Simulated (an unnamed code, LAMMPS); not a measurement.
**Glassy 63GeO2-37Al2O3 (mol %) (112 atoms): a short ab initio trajectory**

Wanted: a short trajectory of glassy 63GeO2-37Al2O3 (mol %) (112 atoms) with its pair distributions.

Main program and level: unnamed code; Kohn-Sham DFT, PBE, PAW (set soft_2), plane waves.

### Step 1. Starting point

The cell holds 112 atoms: 19 Ge, 22 Al and 71 O. Cell: a = 11.360 Å, b = 11.360 Å, c = 11.360 Å, α = 90.0°, β = 90.0°, γ = 90.0°. 112 atoms (19 Ge, 22 Al, 71 O) placed at random at 3.4 g/cm³, melted at 4000 K for 10 ps at fixed volume with the Morse and Coulomb pair potential with partial charges (Pedone, Malavasi, Menziani, Cormack and Segre, J. Phys. Chem. B 110, 11780 (2006)). Quenched from 4000 K to 300 K at 20 K/ps and fixed volume, held 10 ps at zero pressure.

Before any run, some limits are plain. The quench rate of 20 K/ps far exceeds what a furnace or splat quench reaches, so expect more defects and frozen-in strain than in a real sample. The starting topology of bonds comes from the classical model. The Brillouin zone is sampled at Γ only, in a cell whose shortest periodic width is 11 Å.

### Step 2. The classical run that made the cell

A classical potential supplies the starting structure, since it reaches far longer times than DFT.

This step: classical MD, Morse and Coulomb pair potential with partial charges (Pedone, Malavasi, Menziani, Cormack and Segre, J. Phys. Chem. B 110, 11780 (2006)) (LAMMPS 22 Jul 2025 - Update 4).

Input file in.lmp:

```
# melt-quench of Ge19Al22O71
units metal
atom_style charge
boundary p p p
region box block 0 11.4989 0 11.4989 0 11.4989
create_box 3 box
mass 1 72.6300   # Ge
mass 2 26.9815   # Al
mass 3 15.9990   # O
create_atoms 1 random 19 540251 NULL overlap 1.5 maxtry 2000
create_atoms 2 random 22 540258 NULL overlap 1.5 maxtry 2000
create_atoms 3 random 71 540265 NULL overlap 1.5 maxtry 2000
pair_style hybrid/overlay pedone 5.5 coul/long 8.0
pair_coeff * * coul/long
pair_coeff 1 3 pedone 0.158118 2.294230 2.261313 5   # Ge-O
pair_coeff 2 3 pedone 0.361581 1.900442 2.164818 0.9   # Al-O
pair_coeff 3 3 pedone 0.042395 1.379316 3.618701 22   # O-O
set type 1 charge 2.4
set type 2 charge 1.8
set type 3 charge -1.2
kspace_style pppm 1.0e-4
neigh_modify delay 0 every 1 check yes
thermo_style custom step time temp pe press density
thermo_modify norm yes
timestep 0.002
thermo 100
min_style cg
minimize 1e-4 1e-4 200 2000
reset_timestep 0
velocity all create 4000 540252 mom yes dist gaussian
fix lim all nve/limit 0.05
fix lan all langevin 4000 4000 0.2 540253 zero yes
thermo 500
run 1000 post no
# [... 7 lines left out ...]
fix md all nvt temp 4000 300 0.2
run 92500 post no
unfix md
thermo 1666
fix md all npt temp 300 300 0.2 iso 0 0 2
run 5000 post no
unfix md
write_dump all custom glass.dump id type xs ys zs modify sort id
```

Started as:

```bash
lmp -in in.lmp -log none -nocite
```

Numbers of over 12 decimals in the logs are rounded to 6 here.

What it wrote:

```text
LAMMPS (22 Jul 2025 - Update 4)
Created orthogonal box = (0 0 0) to (11.4989 11.4989 11.4989)
Created 19 atoms
Created 22 atoms
Created 71 atoms
PPPM initialization ...
  G vector (1/distance) = 0.37739393
  grid = 12 12 12
  estimated relative force accuracy = 7.5159969e-05
   Step          Time           Temp          PotEng         Press         Density
         0   0              0             -3.7101493      491972.9       3.3960151
        63   0.126          0             -14.815536     -23584.502      3.3960151
Minimization stats:
  Stopping criterion = energy tolerance
[... 17 lines left out ...]
[... 1 line left out ...]
   Step          Time           Temp          PotEng         Press         Density
[... 12 lines left out ...]
   Step          Time           Temp          PotEng         Press         Density
[... 1 line left out ...]
     99960   199.92         315.11362     -15.004296     -7692.4315      3.5123398
    101626   203.252        340.11968     -15.002044      3538.6665      3.5738868
    103292   206.584        298.68013     -14.998615     -3067.5592      3.5217619
    103500   207            347.71542     -15.002408      4432.0179      3.5220395
```

### Step 3. Dynamics started at 300 K

A Nosé–Hoover thermostat steers the temperature while disturbing the dynamics little. The time step is 1.0 fs.

Input file input.yaml:

```yaml
crystal:
  lattice:
    - [11.36008, 0.0, 0.0]
    - [0.0, 11.36008, 0.0]
    - [0.0, 0.0, 11.36008]
  atoms:
    - { symbol: Ge, position: [0.0668, 0.18658, 0.19061] }
    - { symbol: Ge, position: [0.09323, 0.7839, 0.04054] }
    - { symbol: Ge, position: [0.64836, 0.14327, 0.68842] }
    - { symbol: Ge, position: [0.50941, 0.54449, 0.09491] }
    - { symbol: Ge, position: [0.22884, 0.52687, 0.01369] }
    - { symbol: Ge, position: [0.12633, 0.46889, 0.3038] }
    - { symbol: Ge, position: [0.50979, 0.64179, 0.4777] }
    - { symbol: Ge, position: [0.65829, 0.70799, 0.23302] }
    - { symbol: Ge, position: [0.3449, 0.18028, 0.84277] }
    - { symbol: Ge, position: [0.69174, 0.92903, 0.48359] }
    - { symbol: Ge, position: [0.45515, 0.73535, 0.7582] }
    - { symbol: Ge, position: [0.94556, 0.9739, 0.37126] }
    - { symbol: Ge, position: [0.61554, 0.24086, 0.23647] }
    - { symbol: Ge, position: [0.16506, 0.80132, 0.69629] }
    - { symbol: Ge, position: [0.43001, 0.41118, 0.35288] }
    - { symbol: Ge, position: [0.61876, 0.93969, 0.89758] }
    - { symbol: Ge, position: [0.86128, 0.12855, 0.98447] }
    - { symbol: Ge, position: [0.2649, 0.98314, 0.18529] }
    - { symbol: Ge, position: [0.93508, 0.48376, 0.5164] }
    - { symbol: Al, position: [0.74006, 0.38925, 0.99513] }
    - { symbol: Al, position: [0.47636, 0.08721, 0.05955] }
    - { symbol: Al, position: [0.08148, 0.29022, 0.76003] }
    - { symbol: Al, position: [0.09265, 0.06414, 0.61752] }
    - { symbol: Al, position: [0.84172, 0.35635, 0.75739] }
    - { symbol: Al, position: [0.36624, 0.14576, 0.56681] }
    - { symbol: Al, position: [0.49694, 0.02132, 0.33542] }
    - { symbol: Al, position: [0.88016, 0.58985, 0.08867] }
    - { symbol: Al, position: [0.81386, 0.74001, 0.85258] }
    - { symbol: Al, position: [0.20204, 0.94102, 0.46498] }
    - { symbol: Al, position: [0.00592, 0.69361, 0.29352] }
    - { symbol: Al, position: [0.84762, 0.72358, 0.62197] }
    - { symbol: Al, position: [0.65735, 0.54145, 0.7841] }
    - { symbol: Al, position: [0.20928, 0.41117, 0.54182] }
    - { symbol: Al, position: [0.43007, 0.45806, 0.85494] }
    - { symbol: Al, position: [0.97093, 0.9385, 0.81713] }
    - { symbol: Al, position: [0.00258, 0.35789, 0.99786] }
    - { symbol: Al, position: [0.2354, 0.67946, 0.45836] }
    - { symbol: Al, position: [0.19085, 0.55546, 0.71754] }
    - { symbol: Al, position: [0.82404, 0.44752, 0.27085] }
    - { symbol: Al, position: [0.70977, 0.98561, 0.16679] }
    - { symbol: Al, position: [0.4842, 0.37565, 0.6113] }
    - { symbol: O, position: [0.89925, 0.82394, 0.73646] }
    - { symbol: O, position: [0.57088, 0.90881, 0.39454] }
    - { symbol: O, position: [0.75073, 0.80433, 0.53956] }
    - { symbol: O, position: [0.91583, 0.05629, 0.86167] }
    - { symbol: O, position: [0.60205, 0.98839, 0.04165] }
    - { symbol: O, position: [0.93218, 0.63575, 0.53259] }
    - { symbol: O, position: [0.97348, 0.52171, 0.26899] }
    - { symbol: O, position: [0.10272, 0.6686, 0.7297] }
    - { symbol: O, position: [0.50431, 0.68746, 0.61667] }
    - { symbol: O, position: [0.84321, 0.64444, 0.96126] }
    - { symbol: O, position: [0.55985, 0.68225, 0.12656] }
    - { symbol: O, position: [0.33254, 0.3111, 0.57025] }
    - { symbol: O, position: [0.24401, 0.57292, 0.57214] }
    - { symbol: O, position: [0.61978, 0.46374, 0.03669] }
    - { symbol: O, position: [0.6287, 0.06875, 0.82396] }
    - { symbol: O, position: [0.98883, 0.08683, 0.2805] }
    - { symbol: O, position: [0.88744, 0.4358, 0.06379] }
    - { symbol: O, position: [0.30697, 0.52514, 0.80735] }
    - { symbol: O, position: [0.9613, 0.32777, 0.84952] }
    - { symbol: O, position: [0.13608, 0.65154, 0.36056] }
    - { symbol: O, position: [0.30706, 0.77491, 0.74469] }
    - { symbol: O, position: [0.76614, 0.24098, 0.9845] }
    - { symbol: O, position: [0.37183, 0.08882, 0.96028] }
    - { symbol: O, position: [0.38524, 0.11322, 0.71392] }
    - { symbol: O, position: [0.38163, 0.6928, 0.41965] }
    - { symbol: O, position: [0.48337, 0.47727, 0.4851] }
    - { symbol: O, position: [0.73395, 0.33268, 0.22722] }
    - { symbol: O, position: [0.04005, 0.99679, 0.4886] }
    - { symbol: O, position: [0.80607, 0.99733, 0.41396] }
    - { symbol: O, position: [0.98647, 0.20824, 0.05896] }
    - { symbol: O, position: [0.83082, 0.44394, 0.41547] }
    - { symbol: O, position: [0.76929, 0.59849, 0.20165] }
    - { symbol: O, position: [0.4306, 0.09128, 0.4408] }
    - { symbol: O, position: [0.13758, 0.41834, 0.69009] }
    - { symbol: O, position: [0.71032, 0.84632, 0.22126] }
    - { symbol: O, position: [0.41778, 0.30923, 0.85561] }
    - { symbol: O, position: [0.76898, 0.22948, 0.71124] }
    [... 28 atom lines left out ...]
    - { symbol: O, position: [0.20316, 0.22229, 0.83057] }
    - { symbol: O, position: [0.61337, 0.66179, 0.37205] }
    - { symbol: O, position: [0.52879, 0.63111, 0.84581] }
    - { symbol: O, position: [0.82701, 0.041, 0.10062] }
    - { symbol: O, position: [0.10214, 0.94738, 0.72173] }
    - { symbol: O, position: [0.97036, 0.83323, 0.32789] }
kpoints:
  mp_grid: { grid: [1, 1, 1] }
hamiltonian:
  xc: pbe
scf:
  occupations: { method: fixed }
output:
  forces: true
md:
  timestep: 1.0
  n_steps: 124
  ensemble: nvt_nose_hoover
  temperature: 300
  initial_velocities: maxwell_boltzmann
  seed: 9639
```

Started as:

```bash
dft run input.yaml --threads 4 --pin off --max-ram 8192MiB --backend cpu --events-out ev --progress --plain --runs-dir out
```

What it wrote:

```text
Warning: md: disabling space-group detection — thermal motion breaks the input geometry's symmetry, so no spatial operation reduces the k-mesh or symmetrises the density; time reversal is kept, so that k and −k are solved as one point where they differ and the mesh holds both, and exact exchange and, on two spinor components, a DFT+U term hold to it where the run has them: [...]
Engine: dft, aarch64-unknown-linux-gnu
Pseudopotentials: kind: paw
Pseudopotential: Ge, paw, valence charge 14, recommended cutoff 420 eV (normal), Ge.paw
Pseudopotential: Al, paw, valence charge 3, recommended cutoff 420 eV (normal), Al.paw
Pseudopotential: O, paw, valence charge 6, recommended cutoff 420 eV (normal), O.paw
[... 5 lines on functional and potentials left out ...]
Crystal: 112 atoms, lattice volume = 1466.034 Å³
Basis set: ecut = 420 eV, 28545 PW (Γ), exchange–correlation on 160×160×160 points (8 copies of the dense FFT grid, shifted against one another)
Bands: 491, of which v1, the nominal top of the filled ones, is band 379 counted from 1 (378 counted from 0)
Symmetry: 1 space group operations
k-points: 1
[... 7 lines on functional and potentials left out ...]
Initial density: superposition of atomic densities (neutral atoms: chi_scale 0, normalization atom), corrected by the library's trained network
Initial wavefunctions: pseudopotential atomic-orbital guess
Functional: x = pbe(κ = 0.804, μ = 0.219515), c = pbe(β = 0.066725)
SCF iter   1: F=—  HF=-133768.796671 eV  |F-HF|=—  |Δ(HF+E_count)|=         —  Δρ=2.67e-3  dr2=1.55e-1  ethr=1.77e-3  ⟨swp⟩=5.0  Hψ=1491  notcnv=0  defer=109
preconditioner: auto → Resta (q_TF=auto, 2.444 Å⁻¹)  ε∞=2.9  [insulator: Δε(μ)=1.894 eV  Ē_g=19.436 eV  n_scr=364 (ndim 8)  ℏωp=26.7 eV  f_vac=0.157  ε∞_Penn≈2.9]
SCF iter   2: F=—  HF=-133768.785066 eV  |F-HF|=—  |Δ(HF+E_count)|=   1.16e-2  Δρ=1.47e-3  dr2=3.65e-2  ethr=2.04e-5  ⟨swp⟩=2.0  Hψ=792  notcnv=0  defer=110
SCF iter   3: F=—  HF=-133768.784181 eV  |F-HF|=—  |Δ(HF+E_count)|=   8.85e-4  Δρ=6.72e-4  dr2=9.54e-3  ethr=4.82e-6  ⟨swp⟩=3.0  Hψ=605  notcnv=0  defer=110
SCF iter   4: F=—  HF=-133768.782949 eV  |F-HF|=—  |Δ(HF+E_count)|=   1.23e-3  Δρ=2.00e-4  dr2=6.71e-4  ethr=1.26e-6  ⟨swp⟩=2.0  Hψ=603  notcnv=0  defer=110
SCF iter   5: F=—  HF=-133768.783040 eV  |F-HF|=—  |Δ(HF+E_count)|=   9.07e-5  Δρ=1.34e-4  dr2=2.12e-4  ethr=8.85e-8  ⟨swp⟩=2.0  Hψ=759  notcnv=0  defer=110
SCF iter   6: F=—  HF=-133768.783029 eV  |F-HF|=—  |Δ(HF+E_count)|=   1.15e-5  Δρ=3.31e-5  dr2=1.54e-5  ethr=2.79e-8  ⟨swp⟩=2.0  Hψ=755  notcnv=0  defer=108
SCF iter   7: F=—  HF=-133768.780627 eV  |F-HF|=—  |Δ(HF+E_count)|=   2.40e-3  Δρ=1.44e-5  dr2=2.67e-6  ethr=2.03e-9  ⟨swp⟩=2.0  Hψ=862  notcnv=0  defer=107
SCF iter   8: F=—  HF=-133768.780629 eV  |F-HF|=—  |Δ(HF+E_count)|=   1.35e-6  Δρ=6.39e-6  dr2=5.26e-7  ethr=3.52e-10  ⟨swp⟩=2.0  Hψ=759  notcnv=0  defer=107
SCF iter   9: F=-133768.780629 eV  HF=-133768.780629 eV  |F-HF|=1.27e-8  |Δ(HF+E_count)|=   2.93e-7  Δρ=2.10e-6  dr2=6.00e-8  ethr=1.32e-11  ⟨swp⟩=2.0  Hψ=1542  notcnv=0
SCF 1 converged in 9 iterations: F = -133768.780629 eV  dr2 = 6.00e-8
  greatest PAW one-centre occupation: 0.999 electrons in one spin orbital (limit 2), on the Ge atom at site 5 (counted from 0), in its partial waves of l = 2
md step     0: t =     0.00 fs  T =   300.0 K  F+E_penalty+E_count = -133768.78062900 eV  E_kin = 4.304358 eV  conserved = -133764.47627104 eV  (9 SCF iters)
[...]
md step     1: t =     1.00 fs  T =   304.7 K  F+E_penalty+E_count = -133768.84849358 eV  E_kin = 4.371906 eV  conserved = -133764.47658540 eV  (8 SCF iters)
[...]
md step     2: t =     2.00 fs  T =   318.7 K  F+E_penalty+E_count = -133769.05094876 eV  E_kin = 4.573010 eV  conserved = -133764.47791737 eV  (8 SCF iters)
md step     3: t =     3.00 fs  T =   340.6 K  F+E_penalty+E_count = -133769.36697770 eV  E_kin = 4.886819 eV  conserved = -133764.48005383 eV  (8 SCF iters)
md step     4: t =     4.00 fs  T =   368.0 K  F+E_penalty+E_count = -133769.76288668 eV  E_kin = 5.279978 eV  conserved = -133764.48257408 eV  (8 SCF iters)
md step     5: t =     5.00 fs  T =   398.2 K  F+E_penalty+E_count = -133770.19875472 eV  E_kin = 5.712936 eV  conserved = -133764.48498286 eV  (4 SCF iters)
md step     6: t =     6.00 fs  T =   428.5 K  F+E_penalty+E_count = -133770.63601653 eV  E_kin = 6.147387 eV  conserved = -133764.48686379 eV  (3 SCF iters)
md step     7: t =     7.00 fs  T =   456.7 K  F+E_penalty+E_count = -133771.04395877 eV  E_kin = 6.552679 eV  conserved = -133764.48797485 eV  (3 SCF iters)
md step     8: t =     8.00 fs  T =   481.6 K  F+E_penalty+E_count = -133771.40360206 eV  E_kin = 6.909685 eV  conserved = -133764.48827754 eV  (4 SCF iters)
md step     9: t =     9.00 fs  T =   502.6 K  F+E_penalty+E_count = -133771.70852356 eV  E_kin = 7.211680 eV  conserved = -133764.48790084 eV  (3 SCF iters)
md step    10: t =    10.00 fs  T =   520.1 K  F+E_penalty+E_count = -133771.96307315 eV  E_kin = 7.462631 eV  conserved = -133764.48707466 eV  (8 SCF iters)
md step    11: t =    11.00 fs  T =   534.8 K  F+E_penalty+E_count = -133772.17886732 eV  E_kin = 7.673752 eV  conserved = -133764.48607113 eV  (4 SCF iters)
md step    12: t =    12.00 fs  T =   547.8 K  F+E_penalty+E_count = -133772.37054258 eV  E_kin = 7.859299 eV  conserved = -133764.48515348 eV  (4 SCF iters)
md step    13: t =    13.00 fs  T =   559.8 K  F+E_penalty+E_count = -133772.55165017 eV  E_kin = 8.032500 eV  conserved = -133764.48453078 eV  (3 SCF iters)
md step    14: t =    14.00 fs  T =   571.7 K  F+E_penalty+E_count = -133772.73138894 eV  E_kin = 8.202314 eV  conserved = -133764.48432683 eV  (3 SCF iters)
md step    15: t =    15.00 fs  T =   583.5 K  F+E_penalty+E_count = -133772.91266051 eV  E_kin = 8.371502 eV  conserved = -133764.48455817 eV  (4 SCF iters)
md step    16: t =    16.00 fs  T =   594.9 K  F+E_penalty+E_count = -133773.09165089 eV  E_kin = 8.536199 eV  conserved = -133764.48515119 eV  (3 SCF iters)
md step    17: t =    17.00 fs  T =   605.5 K  F+E_penalty+E_count = -133773.25885250 eV  E_kin = 8.686918 eV  conserved = -133764.48597346 eV  (3 SCF iters)
md step    18: t =    18.00 fs  T =   614.1 K  F+E_penalty+E_count = -133773.40117405 eV  E_kin = 8.810658 eV  conserved = -133764.48685495 eV  (3 SCF iters)
md step    19: t =    19.00 fs  T =   619.9 K  F+E_penalty+E_count = -133773.50460752 eV  E_kin = 8.893558 eV  conserved = -133764.48762095 eV  (3 SCF iters)
md step    20: t =    20.00 fs  T =   621.9 K  F+E_penalty+E_count = -133773.55687978 eV  E_kin = 8.923531 eV  conserved = -133764.48813044 eV  (9 SCF iters)
md step    21: t =    21.00 fs  T =   619.8 K  F+E_penalty+E_count = -133773.54960741 eV  E_kin = 8.892401 eV  conserved = -133764.48829960 eV  (4 SCF iters)
md step    22: t =    22.00 fs  T =   613.1 K  F+E_penalty+E_count = -133773.47965420 eV  E_kin = 8.797262 eV  conserved = -133764.48810436 eV  (4 SCF iters)
md step    23: t =    23.00 fs  T =   602.2 K  F+E_penalty+E_count = -133773.34958372 eV  E_kin = 8.640924 eV  conserved = -133764.48757222 eV  (4 SCF iters)
[...]
md step   117: t =   117.00 fs  T =   431.2 K  F+E_penalty+E_count = -133773.36251870 eV  E_kin = 6.187089 eV  conserved = -133764.48571416 eV  (3 SCF iters)
md step   118: t =   118.00 fs  T =   434.8 K  F+E_penalty+E_count = -133773.43963335 eV  E_kin = 6.238847 eV  conserved = -133764.48610841 eV  (3 SCF iters)
md step   119: t =   119.00 fs  T =   439.4 K  F+E_penalty+E_count = -133773.53122405 eV  E_kin = 6.304643 eV  conserved = -133764.48660401 eV  (3 SCF iters)
md step   120: t =   120.00 fs  T =   444.4 K  F+E_penalty+E_count = -133773.62958091 eV  E_kin = 6.376785 eV  conserved = -133764.48712160 eV  (9 SCF iters)
md step   121: t =   121.00 fs  T =   449.4 K  F+E_penalty+E_count = -133773.72666759 eV  E_kin = 6.447285 eV  conserved = -133764.48758046 eV  (4 SCF iters)
md step   122: t =   122.00 fs  T =   453.7 K  F+E_penalty+E_count = -133773.81540772 eV  E_kin = 6.509136 eV  conserved = -133764.48791119 eV  (3 SCF iters)
md step   123: t =   123.00 fs  T =   457.0 K  F+E_penalty+E_count = -133773.89074704 eV  E_kin = 6.557352 eV  conserved = -133764.48807234 eV  (4 SCF iters)
[...]
md step   124: t =   124.00 fs  T =   459.3 K  F+E_penalty+E_count = -133773.95031468 eV  E_kin = 6.589621 eV  conserved = -133764.48805366 eV  (9 SCF iters)
SCF converged after 9 iterations
Free energy (F): -133773.950315 eV
Harris-Foulkes:  -133773.950315 eV  (|F-HF|=7.04e-9)
Internal energy: -133773.950315 eV  (E = F + TS)
E sigma→0 (E₀):  -133773.950315 eV
Fermi energy:    4.460043 eV
--- Per-component energies (eV) ---
  E_band       = -5209.039288
  E_kinetic    = 15174.520223
  E_local      = -90907.125169  (includes V_loc(G=0)·N_el)
  E_nonlocal   = 11702.524998
  E_hartree    = 38071.222875
  E_xc         = -7538.908261
  E_vxc        = -8541.106776  (∫ρ·V_xc dr)
  E_paw        = -60025.947094  (= ΣΔE_a)
  E_vpaw       = -8780.477268  (= ΣTr[D̂ρ^β])
  E_aug_tail   = 0.181330  (compensation charges beyond the density's cutoff)
  E_ewald      = -40250.419215
  E_smearing   = -0.000000  (= −TS)
  E_closure    = 0.000000  (closes the sum)
  Σ components = -133773.950315   (vs F -133773.950315, Δ=0.00e0)
--- Forces (eV/Å), atoms counted from 1 ---
  atom   1  Ge    -1.31267226     1.96179267    -0.01007966
  atom   2  Ge    -0.16253327     0.18235047    -1.70538515
  atom   3  Ge     2.24566760    -0.89925716     1.76509443
  atom   4  Ge    -1.36182234    -2.14594458    -0.69717544
  atom   5  Ge     0.84613286    -0.37186183     2.24426327
  atom   6  Ge    -0.21086813    -0.34635357    -3.17812085
  atom   7  Ge     0.14960921     1.06786355    -0.02423542
  atom   8  Ge     1.73104933     1.15966539     1.63599486
  atom   9  Ge    -2.18292841     1.95153153     1.81266330
  atom  10  Ge    -0.91112734     0.24676027    -0.59444672
  atom  11  Ge     0.50706306    -0.40785164    -0.36370510
  atom  12  Ge     1.48223828    -2.53910095    -0.38830926
  atom  13  Ge     0.12647414    -0.51005225    -0.89500319
  atom  14  Ge    -1.40066941    -1.65589589    -0.67234716
[...]
atom 111  O     -0.27081146     1.11554702    -0.27939234
  atom 112  O     -0.21797122     0.83943245     0.65796379
  max |Σ_I F_I| component: 6.11e-5 eV/Å
--- MD trajectory: 124 steps, t = 0.0 → 124.0 fs ---
  final state: T = 459.3 K   F+E_penalty+E_count = -133773.95031468 eV   E_kin = 6.589621 eV
  conserved energy: peak-to-peak 1.203e-2 eV (1.074e-4 eV/atom) over 124.0 fs
```

It took 42 min on 4 threads of Arm Neoverse N1, shared host; peak memory 2.3 GiB; 2.7 h of CPU time.

The program notes that it switched symmetry off.

Rows from the run:

```
time (fs)  T (K)  potential (meV/atom)  conserved (meV/atom)
      0.0    300                   0.0                  0.00
      8.0    482                 -23.4                 -0.11
     17.0    605                 -40.0                 -0.09
     25.0    570                 -37.2                 -0.09
     33.0    445                 -23.1                 -0.05
     41.0    441                 -24.7                 -0.07
     50.0    486                 -32.6                 -0.08
     58.0    512                 -38.0                 -0.09
     66.0    511                 -39.8                 -0.09
     74.0    499                 -40.3                 -0.08
     83.0    486                 -40.7                 -0.10
     91.0    430                 -35.2                 -0.08
     99.0    432                 -37.1                 -0.09
    107.0    453                 -41.5                 -0.11
    116.0    429                 -40.4                 -0.08
    124.0    459                 -46.2                 -0.11
```

Mean square displacement from the first frame to the last: Ge 0.035 Å², Al 0.049 Å², O 0.12 Å².

[end of part 1 of 3]

[Logs are printed without paths, hosts, clocks, repeated set-up lines and the standing remarks that a program may print on its own settings, such as how far it seeks lower states.]

[Hosts, paths, dates, database ids (printed as entryN), source tags and the programs' standing remarks are cut or masked in the printed files.]
